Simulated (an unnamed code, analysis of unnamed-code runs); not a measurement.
# Ga2S3 (Cc), nudged elastic band: V_S hop (3.7 Å) (q = +2), part 2 of 3

Wanted: path and barrier of a jump of S in Ga2S3 (Cc) at charge +2. The case: V_S hop (3.7 Å), in a cell of 80 host atoms with 1 S taken out.

unnamed code; plane-wave PAW DFT, PBEsol; nudged elastic band between two relaxed defect structures at fixed charge in a uniform background.

So far: Set-up; Relaxation of the start point, charge +2.

### 3. Relaxation of the end point, charge +2

Level of this step: plane-wave PAW DFT, PBEsol; relaxation of all atoms of a defect supercell at fixed charge in a uniform background (unnamed code).

The end point is relaxed in the same cell and settings, so that the two energies compare. Atoms more than 3.2 Å from the middle of the hop start where the first relaxation left them, the nearer ones on or close to their ideal places, with small random displacements.

qp2.end/input.yaml

```yaml
crystal:
  lattice:
    - [11.12258966, -6.39364799, -0.00846553]
    - [11.12258966, 6.39364799, -0.00846553]
    - [-7.20867962, 0.0, 12.01065786]
  atoms:
    - { symbol: Ga, position: [0.36352715, 0.43476447, 0.19106699] }
    - { symbol: Ga, position: [0.43204985, 0.36527184, 0.44032218] }
[... 2 atom lines left out ...]
    - { symbol: S, position: [0.37779994, 0.28152977, 0.24743042] }
[... 37 atom lines left out ...]
    - { symbol: Ga, position: [0.67836673, 0.28011401, 0.18707075] }
    - { symbol: Ga, position: [0.7765625, 0.17983946, 0.43578605] }
[... 1 atom line left out ...]
    - { symbol: S, position: [0.78356801, 0.37474075, 0.49664337] }
    - { symbol: S, position: [0.619733, 0.206772, 0.494071] }
[... 1 atom line left out ...]
    - { symbol: S, position: [0.5447559, 0.45844266, 0.26404263] }
[... 8 atom lines left out ...]
    - { symbol: S, position: [0.94556326, 0.04951043, 0.5328522] }
[... 1 atom line left out ...]
    - { symbol: Ga, position: [0.86642588, 0.92342424, 0.18262491] }
    - { symbol: Ga, position: [0.92511643, 0.86339073, 0.43809349] }
[... 3 atom lines left out ...]
    - { symbol: S, position: [0.77301977, 0.88227928, 0.49697508] }
[... 3 atom lines left out ...]
    - { symbol: S, position: [0.54502023, 0.95836634, 0.25855651] }
[... 9 atom lines left out ...]
    - { symbol: S, position: [0.54763092, 0.9569989, 0.76164572] }
total_charge: 2
basis:
  ecutwfc: 420
  xc_grid: 2
hamiltonian:
  xc: pbesol
kpoints:
  mp_grid: { grid: [1, 1, 1], shift: [0.25, 0.25, 0.25] }
scf:
  occupations: { method: fixed }
  max_iter: 100
output:
  forces: true
relax:
  f_tol: 0.02
  max_steps: 70
  random_displacement: { amplitude: 0.01, seed: 5073 }
```

Command:

```
> dft run input.yaml --threads 32 --pin off --max-ram 84787MiB --backend cuda --events-out ev --progress --plain --runs-dir out --max-vram 78GiB
```

Numbers of over 12 decimals in the logs are rounded to 6 here.

Log:

```text
[...]
Crystal: 79 atoms, lattice volume = 1707.470 Å³
Basis set: ecut = 420 eV, 33429 PW (Γ), exchange–correlation on 180×180×192 points (8 copies of the dense FFT grid, shifted against one another)
Bands: 427, of which v1, the nominal top of the filled ones, is band 348 counted from 1 (347 counted from 0)
Symmetry: 1 space group operations
k-points: 1
[...]
SCF iter   1: F=—  HF=-161434.472397 eV  |F-HF|=—  |Δ(HF+E_count)|=         —  Δρ=9.32e-3  dr2=3.40e0  ethr=1.77e-3  ⟨swp⟩=5.0  Hψ=1259  notcnv=0  defer=75
[...]
SCF iter   2: F=—  HF=-161433.616340 eV  |F-HF|=—  |Δ(HF+E_count)|=   8.56e-1  Δρ=2.99e-3  dr2=3.58e-1  ethr=4.89e-4  ⟨swp⟩=4.0  Hψ=816  notcnv=0  defer=77
[...]
SCF iter  11: F=-161433.480038 eV  HF=-161433.480040 eV  |F-HF|=1.98e-6  |Δ(HF+E_count)|=   2.83e-6  Δρ=6.18e-6  dr2=3.35e-6  ethr=1.44e-9  ⟨swp⟩=3.0  Hψ=1124  notcnv=0
SCF 1 converged in 11 iterations: F = -161433.480038 eV  dr2 = 3.35e-6
[...]
- { symbol: S, position: [0.282267, 0.878312, 0.498002] }
    - { symbol: S, position: [0.204324, 0.618429, 0.242817] }
    - { symbol: S, position: [0.119211, 0.703709, 0.494162] }
    - { symbol: S, position: [0.453222, 0.546002, 0.012749] }
    - { symbol: S, position: [0.048756, 0.944653, 0.256442] }
    - { symbol: Ga, position: [0.365073, 0.933669, 0.691307] }
    - { symbol: Ga, position: [0.428845, 0.867809, 0.939785] }
    - { symbol: Ga, position: [0.178335, 0.780087, 0.686828] }
    - { symbol: Ga, position: [0.275426, 0.682845, 0.935737] }
    - { symbol: S, position: [0.376602, 0.782809, 0.747346] }
    - { symbol: S, position: [0.278298, 0.881047, 0.997322] }
[...]
- { symbol: Ga, position: [0.871281, 0.433534, 0.190934] }
[...]
- { symbol: Ga, position: [0.864060, 0.933655, 0.692074] }
    - { symbol: Ga, position: [0.932476, 0.865434, 0.941193] }
    - { symbol: Ga, position: [0.677964, 0.782762, 0.688178] }
    - { symbol: Ga, position: [0.767124, 0.678409, 0.932302] }
[...]
- { symbol: S, position: [0.694507, 0.625402, 0.741896] }
    - { symbol: S, position: [0.612719, 0.701420, 0.991422] }
    - { symbol: S, position: [0.956425, 0.547598, 0.511241] }
    - { symbol: S, position: [0.544961, 0.962302, 0.765031] }
```

Elapsed: 8.7 s, on 1 × NVIDIA GB200 with 32 threads of Arm Neoverse V2, shared host; peak memory 1.5 GiB.

Relaxation path:

| step | energy less that of the first step (eV) | largest force component (eV/Å) |
| --- | --- | --- |
| 1 | 0.0000 | 1.2198 |
| 3 | -1.9917 | 0.8599 |
| 5 | -2.8783 | 0.4247 |
| 7 | -3.0472 | 0.1941 |
| 9 | -3.0689 | 0.0742 |
| 11 | -3.0709 | 0.0232 |
| 13 | -3.0709 | 0.0232 |
| 14 | -3.0715 | 0.0090 |

Relaxation steps 11, 13 were tried and not accepted.

The atoms that moved most (Å, from the sites as typed, ahead of the random displacement):

```
atom      dx      dy      dz  length
 S58   0.424  -0.159  -0.745   0.872
Ga44  -0.063   0.028   0.829   0.832
Ga52  -0.054   0.111  -0.712   0.722
Ga43   0.506   0.432  -0.174   0.687
Ga60  -0.163  -0.646  -0.094   0.673
 S59  -0.218   0.030   0.530   0.574
 S49  -0.231  -0.085   0.231   0.338
  S6   0.211  -0.100  -0.058   0.241
```

Neighbours of S47 at the end:

| atom | distance (Å) |
| --- | --- |
| Ga44 | 2.255 |
| Ga52 | 2.338 |
| Ga2 | 2.373 |
| S65 | 3.547 |
| S69 | 3.566 |
| S19 | 3.574 |
| S56 | 3.603 |
| S5 | 3.628 |
| S54 | 3.679 |

Numbers from this step:

```
free energy                                                                                       : -161436.5515 eV
r.m.s. move of the farther half of the atoms                                                      : 0.06926 Å
largest move from the ideal geometry of this structure, a common shift of the far atoms taken out : 0.8285 Å
```

The relaxation gained 3.071 eV and ended with a largest force component of 0.0090 eV/Å. The end lies within 1 meV of the start.

### 4. Nudged elastic band, charge +2

5 movable images are laid between the ends on a pair-potential path, which keeps atoms from colliding in the first guess. Each image feels the true force across the path and a spring force along it. The highest image is set to climb to the top of the path.

This step: plane-wave PAW DFT, PBEsol; nudged elastic band between two relaxed defect structures at fixed charge in a uniform background.

qp2.neb/input.yaml

```yaml
crystal:
  lattice:
    - [11.12258966, -6.39364799, -0.00846553]
    - [11.12258966, 6.39364799, -0.00846553]
    - [-7.20867962, 0.0, 12.01065786]
  atoms:
    - { symbol: Ga, position: [0.36472851, 0.43382645, 0.19022906] }
    - { symbol: Ga, position: [0.36177394, 0.40880233, 0.42375023] }
    - { symbol: Ga, position: [0.17789075, 0.26821718, 0.18145038] }
    - { symbol: Ga, position: [0.27272847, 0.1734649, 0.43169417] }
    - { symbol: S, position: [0.37379672, 0.28413924, 0.25120037] }
    - { symbol: S, position: [0.26285845, 0.37910981, 0.49962441] }
    - { symbol: S, position: [0.20093314, 0.11377176, 0.24054222] }
    - { symbol: S, position: [0.11387697, 0.20505272, 0.49270041] }
    - { symbol: S, position: [0.46145108, 0.04619356, 0.01393101] }
    - { symbol: S, position: [0.04418476, 0.45538635, 0.24968622] }
    - { symbol: Ga, position: [0.36388828, 0.43212707, 0.69329939] }
    - { symbol: Ga, position: [0.43282726, 0.36518788, 0.94106556] }
    - { symbol: Ga, position: [0.18090469, 0.27643802, 0.68572131] }
    - { symbol: Ga, position: [0.28199283, 0.17922323, 0.93712962] }
    - { symbol: S, position: [0.3811313, 0.27884492, 0.74738297] }
    - { symbol: S, position: [0.28142222, 0.37929112, 0.99803466] }
    - { symbol: S, position: [0.20660292, 0.1201058, 0.745025] }
    - { symbol: S, position: [0.12474687, 0.1957325, 0.99102565] }
    - { symbol: S, position: [0.45771531, 0.04704163, 0.50854685] }
    - { symbol: S, position: [0.04673964, 0.45769737, 0.75987635] }
    - { symbol: Ga, position: [0.36732752, 0.93000549, 0.18887386] }
    - { symbol: Ga, position: [0.43274252, 0.86601073, 0.43898896] }
    - { symbol: Ga, position: [0.18209829, 0.77668516, 0.18458217] }
    - { symbol: Ga, position: [0.26741024, 0.6943594, 0.43269371] }
    - { symbol: S, position: [0.38036928, 0.77949653, 0.24628859] }
    - { symbol: S, position: [0.27796851, 0.88778811, 0.49734459] }
    - { symbol: S, position: [0.20155013, 0.62116903, 0.24144616] }
    - { symbol: S, position: [0.11762268, 0.70558891, 0.49174581] }
    - { symbol: S, position: [0.46495668, 0.53985713, -0.00098536] }
    - { symbol: S, position: [0.04519848, 0.95464316, 0.26127566] }
    - { symbol: Ga, position: [0.36705431, 0.93312025, 0.69011437] }
    - { symbol: Ga, position: [0.43298181, 0.86621045, 0.94025656] }
    - { symbol: Ga, position: [0.18043106, 0.77713446, 0.68497847] }
    - { symbol: Ga, position: [0.27959203, 0.67955271, 0.93584457] }
    - { symbol: S, position: [0.37762997, 0.78349529, 0.7469215] }
    - { symbol: S, position: [0.28219364, 0.87780881, 0.99639598] }
    - { symbol: S, position: [0.20343471, 0.62025073, 0.74317656] }
    - { symbol: S, position: [0.12389623, 0.69895759, 0.99296232] }
    - { symbol: S, position: [0.44343304, 0.55053032, 0.50582759] }
    - { symbol: S, position: [0.04421782, 0.9584056, 0.75787394] }
    - { symbol: Ga, position: [0.86154767, 0.43661498, 0.19074437] }
    - { symbol: Ga, position: [0.9327868, 0.37230105, 0.43989346] }
    - { symbol: Ga, position: [0.67956809, 0.279176, 0.18623282] }
    - { symbol: Ga, position: [0.83041357, 0.16398589, 0.42144208] }
    - { symbol: S, position: [0.87787206, 0.28345742, 0.24655158] }
    - { symbol: S, position: [0.78476937, 0.37380274, 0.49580544] }
    - { symbol: S, position: [0.71295453, 0.11594794, 0.24573171] }
    - { symbol: S, position: [0.96491694, 0.03763079, 0.01316585] }
    - { symbol: S, position: [0.54595726, 0.45750465, 0.2632047] }
    - { symbol: Ga, position: [0.86739012, 0.43111517, 0.69129195] }
    - { symbol: Ga, position: [0.94489523, 0.36418801, 0.94750465] }
    - { symbol: Ga, position: [0.7009649, 0.2949204, 0.7536122] }
    - { symbol: Ga, position: [0.78212203, 0.17062515, 0.94399439] }
    - { symbol: S, position: [0.88429219, 0.28079581, 0.75399348] }
    - { symbol: S, position: [0.78659618, 0.36828565, 0.99206942] }
    - { symbol: S, position: [0.70194136, 0.11689181, 0.74989139] }
    - { symbol: S, position: [0.61847915, 0.20135962, 0.99583085] }
    - { symbol: S, position: [0.94676462, 0.04857242, 0.53201427] }
    - { symbol: S, position: [0.53547735, 0.45784596, 0.71929997] }
    - { symbol: Ga, position: [0.86762725, 0.92248622, 0.18178698] }
    - { symbol: Ga, position: [0.92631779, 0.86245271, 0.43725556] }
    - { symbol: Ga, position: [0.67801924, 0.77679498, 0.18324339] }
    - { symbol: Ga, position: [0.7699552, 0.68274466, 0.43339461] }
    - { symbol: S, position: [0.87777586, 0.77908601, 0.24610316] }
    - { symbol: S, position: [0.77422113, 0.88134127, 0.49613714] }
    - { symbol: S, position: [0.69824838, 0.62037263, 0.24034316] }
    - { symbol: S, position: [0.61612458, 0.70163012, 0.49213363] }
    - { symbol: S, position: [0.9583553, 0.54911359, 0.01228021] }
    - { symbol: S, position: [0.54613464, 0.95877948, 0.25925057] }
    - { symbol: Ga, position: [0.86588534, 0.92942757, 0.6881165] }
    - { symbol: Ga, position: [0.93595135, 0.85829441, 0.93731199] }
    - { symbol: Ga, position: [0.68094449, 0.77490723, 0.68440495] }
    - { symbol: Ga, position: [0.77513162, 0.67680959, 0.93251842] }
    - { symbol: S, position: [0.8795102, 0.77835797, 0.74457009] }
    - { symbol: S, position: [0.78116583, 0.87425835, 0.99188818] }
    - { symbol: S, position: [0.70309509, 0.6157425, 0.73962339] }
    - { symbol: S, position: [0.61839698, 0.70159271, 0.99090771] }
    - { symbol: S, position: [0.95582109, 0.55239318, 0.50680417] }
    - { symbol: S, position: [0.54883229, 0.95606088, 0.76080779] }
total_charge: 2
basis:
  ecutwfc: 420
  xc_grid: 2
hamiltonian:
  xc: pbesol
kpoints:
  mp_grid: { grid: [1, 1, 1], shift: [0.25, 0.25, 0.25] }
scf:
  occupations: { method: fixed }
  max_iter: 100
output:
  forces: true
neb:
  images: 5
  f_tol: 0.04
  climbing: true
  initial_path: idpp
  max_iterations: 45
  order_check: true
  final_atoms:
    - { symbol: Ga, position: [0.36279359, 0.42599661, 0.18739156] }
    - { symbol: Ga, position: [0.43013591, 0.36537179, 0.43827717] }
[... 2 atom lines left out ...]
    - { symbol: S, position: [0.38213118, 0.27366729, 0.24631234] }
[... 37 atom lines left out ...]
    - { symbol: Ga, position: [0.66433077, 0.33072878, 0.17174979] }
    - { symbol: Ga, position: [0.79562667, 0.2003489, 0.50400931] }
[... 1 atom line left out ...]
    - { symbol: S, position: [0.78137103, 0.38360561, 0.50401968] }
    - { symbol: S, position: [0.61747984, 0.20146283, 0.50022984] }
[... 1 atom line left out ...]
    - { symbol: S, position: [0.54892541, 0.44645757, 0.28244482] }
[... 8 atom lines left out ...]
    - { symbol: S, position: [0.95863722, 0.03480758, 0.46997363] }
[... 1 atom line left out ...]
    - { symbol: Ga, position: [0.90877091, 0.86182829, 0.17391605] }
    - { symbol: Ga, position: [0.93298178, 0.86300147, 0.44338562] }
[... 3 atom lines left out ...]
    - { symbol: S, position: [0.77953997, 0.88067421, 0.49757041] }
[... 3 atom lines left out ...]
    - { symbol: S, position: [0.54766438, 0.95702767, 0.25881114] }
[... 9 atom lines left out ...]
    - { symbol: S, position: [0.5466715, 0.96110938, 0.7642387] }
```

Log:

```text
[...]
Warning: neb: disabling space-group detection — the band's intermediate images generally break the endpoint symmetry, so the full k-mesh is solved, and no spatial operation symmetrises the density, except that a semilocal band can use its path's symmetry [...]
[...]
parallel-image band execution: 3 concurrent image workers
NEB image 0
[...]
Crystal: 79 atoms, lattice volume = 1707.470 Å³
Basis set: ecut = 420 eV, 33429 PW (Γ), exchange–correlation on 180×180×192 points (8 copies of the dense FFT grid, shifted against one another)
Bands: 427, of which v1, the nominal top of the filled ones, is band 348 counted from 1 (347 counted from 0)
Symmetry: 1 space group operations
k-points: 1
[...]
SCF iter   1: F=—  HF=-161437.231738 eV  |F-HF|=—  |Δ(HF+E_count)|=         —  Δρ=8.70e-3  dr2=2.04e0  ethr=1.77e-3  ⟨swp⟩=5.0  Hψ=1465  notcnv=0  defer=76
[...]
SCF iter   2: F=—  HF=-161436.625444 eV  |F-HF|=—  |Δ(HF+E_count)|=   6.06e-1  Δρ=2.30e-3  dr2=1.50e-1  ethr=2.93e-4  ⟨swp⟩=2.0  Hψ=717  notcnv=0  defer=77
[...]
SCF iter  11: F=-161436.551337 eV  HF=-161436.551337 eV  |F-HF|=1.79e-8  |Δ(HF+E_count)|=   2.47e-7  Δρ=1.07e-6  dr2=4.56e-8  ethr=1.44e-11  ⟨swp⟩=4.0  Hψ=1265  notcnv=0
SCF 1 converged in 11 iterations: F = -161436.551337 eV  dr2 = 4.56e-8
[...]
NSCF: frozen V_eff on 1 k-points
NEB image 6
[...]
SCF 2 converged in 11 iterations: F = -161436.551508 eV  dr2 = 4.52e-8
[...]
NEB end point (image 0): max|allowed force component| = 1.304e-2 eV/Å (the criterion of neb.relax_end_points is 1.000e-2)
NEB end point (image 6): max|allowed force component| = 9.020e-3 eV/Å (the criterion of neb.relax_end_points is 1.000e-2)
NEB image 1
[...]
SCF 3 converged in 11 iterations: F = -161435.317893 eV  dr2 = 5.08e-8
[...]
NEB image 2
[...]
SCF 4 converged in 11 iterations: F = -161433.638746 eV  dr2 = 5.97e-8
NEB image 3
[...]
SCF 5 converged in 11 iterations: F = -161433.125976 eV  dr2 = 3.03e-8
NEB image 4
[...]
SCF 6 converged in 11 iterations: F = -161433.971614 eV  dr2 = 5.63e-8
NEB image 5
[...]
SCF 7 converged in 11 iterations: F = -161435.484245 eV  dr2 = 4.66e-8
[...]
SCF 8 converged in 10 iterations: F = -161435.921479 eV  dr2 = 5.33e-8
[...]
SCF 12 converged in 10 iterations: F = -161435.986898 eV  dr2 = 3.66e-8
[...]
SCF 16 converged in 10 iterations: F = -161434.991536 eV  dr2 = 3.21e-8
[...]
SCF 20 converged in 9 iterations: F = -161434.391021 eV  dr2 = 1.85e-8
[...]
SCF 24 converged in 10 iterations: F = -161434.686017 eV  dr2 = 2.55e-8
[...]
SCF 28 converged in 8 iterations: F = -161436.104218 eV  dr2 = 2.53e-8
[...]
SCF 32 converged in 8 iterations: F = -161436.057639 eV  dr2 = 2.41e-8
[...]
SCF 36 converged in 8 iterations: F = -161434.975433 eV  dr2 = 5.16e-8
[...]
SCF 40 converged in 9 iterations: F = -161434.394569 eV  dr2 = 5.67e-8
[...]
SCF 44 converged in 8 iterations: F = -161435.047556 eV  dr2 = 1.96e-8
[...]
SCF 48 converged in 6 iterations: F = -161436.211912 eV  dr2 = 5.99e-8
[...]
SCF 52 converged in 7 iterations: F = -161435.782131 eV  dr2 = 3.15e-8
[...]
SCF 56 converged in 7 iterations: F = -161434.895689 eV  dr2 = 2.99e-8
[...]
SCF 60 converged in 9 iterations: F = -161434.419210 eV  dr2 = 1.36e-9
[...]
SCF 64 converged in 10 iterations: F = -161434.377490 eV  dr2 = 9.99e-10
[...]
SCF 68 converged in 10 iterations: F = -161434.400052 eV  dr2 = 1.03e-9
[...]
SCF 72 converged in 11 iterations: F = -161434.378818 eV  dr2 = 4.29e-10
[...]
SCF 76 converged in 10 iterations: F = -161434.419569 eV  dr2 = 7.73e-10
[...]
SCF 80 converged in 10 iterations: F = -161434.558754 eV  dr2 = 3.61e-8
[...]
SCF 84 converged in 10 iterations: F = -161435.282480 eV  dr2 = 8.68e-8
[...]
SCF 88 converged in 10 iterations: F = -161434.718100 eV  dr2 = 5.14e-8
[...]
SCF 92 converged in 10 iterations: F = -161436.445114 eV  dr2 = 8.38e-8
[...]
- { symbol: Ga, position: [0.433275, 0.862514, 0.439707] }
    - { symbol: Ga, position: [0.183342, 0.777291, 0.185638] }
    - { symbol: Ga, position: [0.275734, 0.678255, 0.433092] }
    - { symbol: S, position: [0.378554, 0.779567, 0.245954] }
    - { symbol: S, position: [0.282455, 0.876200, 0.496571] }
    - { symbol: S, position: [0.188034, 0.628342, 0.240938] }
    - { symbol: S, position: [0.118577, 0.701126, 0.491279] }
    - { symbol: S, position: [0.463535, 0.539046, 0.000811] }
    - { symbol: S, position: [0.040270, 0.953885, 0.261074] }
    - { symbol: Ga, position: [0.367029, 0.931353, 0.689373] }
    - { symbol: Ga, position: [0.428223, 0.864537, 0.936649] }
    - { symbol: Ga, position: [0.180017, 0.772592, 0.683408] }
    - { symbol: Ga, position: [0.279559, 0.673742, 0.930121] }
    - { symbol: S, position: [0.376534, 0.780560, 0.744312] }
    - { symbol: S, position: [0.277483, 0.874606, 0.991774] }
    - { symbol: S, position: [0.207562, 0.610416, 0.736712] }
    - { symbol: S, position: [0.124192, 0.698458, 0.993286] }
    - { symbol: S, position: [0.460017, 0.543436, 0.504275] }
    - { symbol: S, position: [0.046499, 0.956371, 0.757595] }
    - { symbol: Ga, position: [0.852137, 0.436425, 0.193301] }
    - { symbol: Ga, position: [0.938887, 0.376355, 0.449225] }
    - { symbol: Ga, position: [0.655207, 0.310882, 0.197986] }
    - { symbol: Ga, position: [0.807045, 0.186942, 0.454121] }
    - { symbol: S, position: [0.861044, 0.288494, 0.254912] }
    - { symbol: S, position: [0.794075, 0.387416, 0.512406] }
    - { symbol: S, position: [0.628126, 0.190754, 0.329599] }
    - { symbol: S, position: [0.963193, 0.037699, 0.017038] }
    - { symbol: S, position: [0.512709, 0.486356, 0.257359] }
    - { symbol: Ga, position: [0.874896, 0.437544, 0.703918] }
    - { symbol: Ga, position: [0.942864, 0.361312, 0.949443] }
    - { symbol: Ga, position: [0.703554, 0.297647, 0.761346] }
    - { symbol: Ga, position: [0.778347, 0.171321, 0.951893] }
    - { symbol: S, position: [0.886109, 0.280463, 0.755786] }
    - { symbol: S, position: [0.783259, 0.367427, 0.995386] }
    - { symbol: S, position: [0.702518, 0.119525, 0.756917] }
    - { symbol: S, position: [0.614760, 0.206560, 1.009796] }
    - { symbol: S, position: [0.973192, 0.042077, 0.518323] }
    - { symbol: S, position: [0.543734, 0.464754, 0.731728] }
    - { symbol: Ga, position: [0.900896, 0.869499, 0.173704] }
    - { symbol: Ga, position: [0.933011, 0.867235, 0.446611] }
    - { symbol: Ga, position: [0.667571, 0.777036, 0.182291] }
    - { symbol: Ga, position: [0.772826, 0.687949, 0.437752] }
    - { symbol: S, position: [0.870923, 0.775494, 0.253688] }
    - { symbol: S, position: [0.776066, 0.888678, 0.500319] }
    - { symbol: S, position: [0.692258, 0.623107, 0.244722] }
    - { symbol: S, position: [0.621214, 0.701009, 0.494049] }
    - { symbol: S, position: [0.954807, 0.547145, 0.011138] }
    - { symbol: S, position: [0.537957, 0.959001, 0.258245] }
    - { symbol: Ga, position: [0.866147, 0.933027, 0.692990] }
    - { symbol: Ga, position: [0.936627, 0.857430, 0.938222] }
    - { symbol: Ga, position: [0.681115, 0.775435, 0.685862] }
    - { symbol: Ga, position: [0.769530, 0.675368, 0.933269] }
    - { symbol: S, position: [0.879744, 0.779211, 0.746380] }
    - { symbol: S, position: [0.783640, 0.871112, 0.998140] }
    - { symbol: S, position: [0.703470, 0.617382, 0.743108] }
    - { symbol: S, position: [0.613405, 0.700318, 0.991190] }
    - { symbol: S, position: [0.960646, 0.556041, 0.506474] }
    - { symbol: S, position: [0.549825, 0.954872, 0.764437] }
```

It took 53 s on 1 × NVIDIA GB200 with 32 threads; peak memory 2.7 GiB.

The column dr2 measures how far the density is from self-consistency, as an energy; F and HF (Harris–Foulkes) agree once it is small.

Images along the path:

```
image  path (Å)  energy (eV)      S47: x, y, z (Å)
    0     0.000       0.0000  7.448, -3.817, 2.944
    1     0.955       0.3484  7.302, -3.652, 3.106
    2     1.910       1.5259  7.104, -3.151, 3.455
    3     2.865       2.1322  6.732, -2.796, 3.952
    4     4.028       1.6556  6.134, -2.828, 4.639
    5     5.191       0.7515  5.733, -2.782, 5.511
    6     6.353      -0.0002  5.503, -2.660, 6.001
```

This step gave:

| Property | Result |
| --- | --- |
| free energy | -161434.4191 eV |
| barrier forward | 2.132 eV |
| barrier backward | 2.132 eV |
| end less start | -1.71e-4 eV |
| hop length | 3.804 Å |

(Continued in part 3 of 3.)

[Logs are printed without paths, hosts, clocks, repeated set-up lines and the standing remarks that a program may print on its own settings, such as how far it seeks lower states.]

[Hosts, paths, dates, database ids (printed as entryN), source tags and the programs' standing remarks are cut or masked in the printed files.]
